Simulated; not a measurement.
# B_O (+1) in a 72-atom cell of SiO2 (P3_121), part 2 of 2

Wanted: the geometry of B_O at charge +1 in SiO2 (P3_121), and the states that it brings. We take a cell of 72 host atoms with 1 O taken out and 1 B put in.

Plane-wave PAW DFT, r2SCAN; relaxation and single points of a defect supercell at fixed charge in a uniform background.

So far: Starting point; Relaxation, r2SCAN.

## (3) Levels and charges at this geometry

Level of this step: plane-wave PAW DFT, r2SCAN; single point of a charged defect supercell on the structure relaxed with r2SCAN; PAW set soft_1.

Defect states can disperse in a cell of this size, so the energy is taken again at a 2×2×2 shifted mesh, on the relaxed structure. This run also reports how far each state near the gap is spread.

The sampling is now a 2×2×2 shifted mesh.

qp1.point/input.yaml reads:

```yaml
crystal:
  checkpoint: "../qp1.relax.run"
  host: checkpoint
total_charge: 1
basis:
  ecutwfc: 500
  xc_grid: 2
hamiltonian:
  xc: r2scan
  pseudopotentials: { kind: paw, paw: { folder: soft_1 } }
kpoints:
  mp_grid: { grid: [2, 2, 2], shift: [0.5, 0.5, 0.5] }
scf:
  occupations: { method: fermi_dirac, width: 0.01 }
  max_iter: 100
output:
  forces: true
  eigenvalues: true
  charged_corrections:
    epsilon: [2.49, 2.49, 2.52]
    static_epsilon: [4.64, 4.64, 4.86]
    defect_position: [0.293394, 0.427913, 0.558959]
  eigenstates: { localisation: true }
  populations: true
checkpoint:
  read: "../qp1.relax.run"
  write: "../qp1.point.run"
  compress: false
  write_wavefunctions: false
  write_every: 100000
```

Command:

```sh
dft run input.yaml --threads 4 --pin off --max-ram 15073MiB --backend cpu --events-out ev --progress --plain --runs-dir out
```

Numbers of over 12 decimals in the logs are rounded to 6 here.

Output:

```text
[...]
crystal.checkpoint: the structure is that of <dir>, a `relax` run, at its step 9: its result, under r2scan at a charge of 1 e; 72 atoms read, 0 with a starting moment; crystal.structure_sha256 for this input is
[...]
Crystal: 72 atoms, lattice volume = 908.797 Å³
Basis set: ecut = 500 eV, 23025 PW (Γ), exchange–correlation on 144×144×160 points (8 copies of the dense FFT grid, shifted against one another)
Bands: 262, of which v1, the nominal top of the filled ones, is band 190 counted from 1 (189 counted from 0)
Symmetry: 1 space group operations
[...]
k-points: 4 of 8 (time reversal used)
[...]
SCF iter   4: F=-42308.862539 eV  HF=-42308.862539 eV  |F-HF|=1.09e-8  |Δ(HF+E_count)|=   6.03e-8  Δρ=1.86e-6  dr2=2.85e-8  dr2_τ=1.22e-9  ethr=2.63e-11  ⟨swp⟩=7.2  Hψ=5574  notcnv=0
SCF 1 converged in 4 iterations: F = -42308.862539 eV  dr2 = 2.85e-8
[...]
SCF converged after 4 iterations
Free energy (F): -42308.862539 eV
[...]
Internal energy: -42308.862539 eV  (E = F + TS)
E sigma→0 (E₀):  -42308.862539 eV
Fermi energy:    3.695948 eV
[...]
--- Forces (eV/Å), atoms counted from 1 ---
  atom   1  Si    -0.00005702    -0.00128524    -0.00325636
  atom   2  Si    -0.00324001    -0.00263914    -0.00408661
  [... 1 atom left out ...]
  atom   4  O      0.00350951    -0.00806786     0.00104755
  [... 4 atoms left out ...]
  atom   9  O      0.00178182    -0.00165626    -0.00038873
  atom  10  Si     0.00080294     0.00196669     0.00603304
  [... 3 atoms left out ...]
  atom  14  B     -0.01224561     0.00456566     0.00089402
  atom  15  O      0.00098696     0.00440199    -0.00287340
  atom  16  O     -0.00368269     0.00467305    -0.01310348
  [... 9 atoms left out ...]
  atom  26  O      0.00955208     0.00401414     0.00654902
  [... 3 atoms left out ...]
  atom  30  Si    -0.00443220     0.00055655     0.00967042
  [... 3 atoms left out ...]
  atom  34  O      0.00024777    -0.00032338    -0.00903760
  atom  35  O      0.00485579    -0.00431329    -0.01049725
  [... 37 atoms left out ...]
  max |Σ_I F_I| component: 2.03e-3 eV/Å
[...]
F Makov-Payne    = n/a  (the rows are of the electrons' constant alone; dft place-levels tells what screens the charge)
[...]
--- Band table (eV) ---
[...]
[... further k-points left out ...]
--- Löwdin populations: 72 sites ---
  site symbol       q [e]
     0     Si      2.1926
     1     Si      2.1972
  [... 1 atom left out ...]
     3      O      6.7604
  [... 4 atoms left out ...]
     8      O      6.7705
     9     Si      2.3922
  [... 3 atoms left out ...]
    13      B      2.9211
    14      O      6.7527
    15      O      6.7518
  [... 9 atoms left out ...]
    25      O      6.7902
  [... 3 atoms left out ...]
    29     Si      2.3866
  [... 3 atoms left out ...]
    33      O      6.7654
    34      O      6.7670
  [... 37 atoms left out ...]
  spilling = 0.013678 (of n_electrons = 380.000000)
```

The job ended after 1.9 min (4 threads of Arm Neoverse V1, shared host; peak memory 5.4 GiB; 7.4 min of CPU time).

Reading the cycles: dr2 is the Hartree energy of the density residual (eV), the measure of convergence; HF is the Harris–Foulkes estimate of the energy, which meets the free energy F at convergence.

Under r2SCAN at a 2×2×2 shifted mesh the largest force component on this structure is 0.01 eV/Å.

States next to the filling edge at the first k-point, on the run's own zero (eigenstates.tsv). The participation number counts the atoms that a state is spread over, of 72; bands count from 0.

| spin | band | energy (eV) | occupation | participation | largest share on | share |
| --- | --- | --- | --- | --- | --- | --- |
| both | 184 | 1.955 | 2.00 | 40.4 | O7 | 0.05 |
| both | 185 | 1.991 | 2.00 | 29.2 | O23 | 0.07 |
| both | 186 | 2.000 | 2.00 | 32.3 | O61 | 0.07 |
| both | 187 | 2.051 | 2.00 | 31.3 | O18 | 0.07 |
| both | 188 | 2.087 | 2.00 | 27.3 | O62 | 0.07 |
| both | 189 | 2.231 | 2.00 | 10.8 | B14 | 0.24 |
| both | 190 | 5.163 | 0.00 | 1.9 | B14 | 0.72 |
| both | 191 | 5.255 | 0.00 | 2.0 | B14 | 0.71 |
| both | 192 | 9.575 | 0.00 | 67.2 | O32 | 0.02 |
| both | 193 | 10.224 | 0.00 | 52.5 | O9 | 0.04 |
| both | 194 | 10.315 | 0.00 | 54.6 | O35 | 0.03 |

Under r2SCAN at the first k-point of a 2×2×2 shifted mesh, the highest filled state is spread over 11 of 72 atoms, and the lowest empty one, 2.93 eV above it, is spread over 2 of 72 atoms.

Valence electrons by atom (Löwdin), nearest atoms first, with the excess over far atoms of the same element, which can also hold differences between inequivalent host sites (the log counts sites from 0):

```
atom  distance from the centre (Å)  electrons  excess
 B14                          0.19      2.921       -
Si10                          1.94      2.392   0.198
Si30                          2.05      2.387   0.193
 O16                          2.62      6.752  -0.034
 O35                          2.80      6.767  -0.019
  O9                          2.83      6.771  -0.016
 O15                          2.86      6.753  -0.033
  O4                          2.92      6.760  -0.026
```

From the caveats of place-levels on the r2SCAN run of this state at a 2×2×2 shifted mesh, each cut to its opening words:

- charge +1: its displacements don't fall off away from the defect: farther atoms stand 0.049 Å off the host's places

## (4) Results

| Item | Value |
| --- | --- |
| charge | +1 |
| total moment | none, the run has no spin polarisation |
| energy gained in the first finished relaxation of this state as set up | 6.34 eV, from the randomly displaced start |
| largest displacement from the ideal sites | 0.44 Å |
| neighbours of B14 | Si 1.96, Si 1.97, O 2.59, O 2.72, O 2.82, O 2.87, O 2.88 Å |
| correction by place-levels, image charge and alignment (r2SCAN) | 0.45 eV |
| move of B14 off its site | 0.19 Å |
| highest filled state at the first k-point | spread over 11 of 72 atoms |
| lowest empty state at the first k-point | 2.93 eV above it, spread over 2 of 72 atoms |

At charge +1 the cell relaxes by 6.34 eV from its start (a figure that depends in part on that start) in its first finished relaxation; after the last one (r2SCAN) atoms stand up to 0.44 Å from the ideal sites; at the first k-point the highest filled state is spread over 11 of 72 atoms and the lowest empty one lies 2.93 eV above it. place-levels (r2SCAN) holds charge +1 at 0 μB (lowest) and 2 μB (1.21 eV over the lowest), and puts (+1/0) at 2.30 eV above the valence top, with a gap of 6.60 eV. The energy fell by 6.345 eV from the randomly displaced start; against the sites as typed, Si30 ends farthest off, by 0.44 Å, once the mean shift is taken out. Against a neutral run at the same places, place-levels reads the difference in charge as narrow (0.81 Å where it is widest against the cell, wide from 1.48 Å); the carrier so read can be that of either run. Limits: r2SCAN makes the gap too small and tends to spread out bound carriers.

[Logs are printed without paths, hosts, clocks, repeated set-up lines and the standing remarks that a program may print on its own settings, such as how far it seeks lower states.]

[Hosts, paths, dates, database ids (printed as entryN), source tags and the programs' standing remarks are cut or masked in the printed files.]

[A defect's name tells the site on which it was built; relaxed atoms can leave that site.]

[For some hosts the program warned that the k-mesh of the response run may be too coarse for force constants and the static dielectric constant; such warnings are not shown here.]
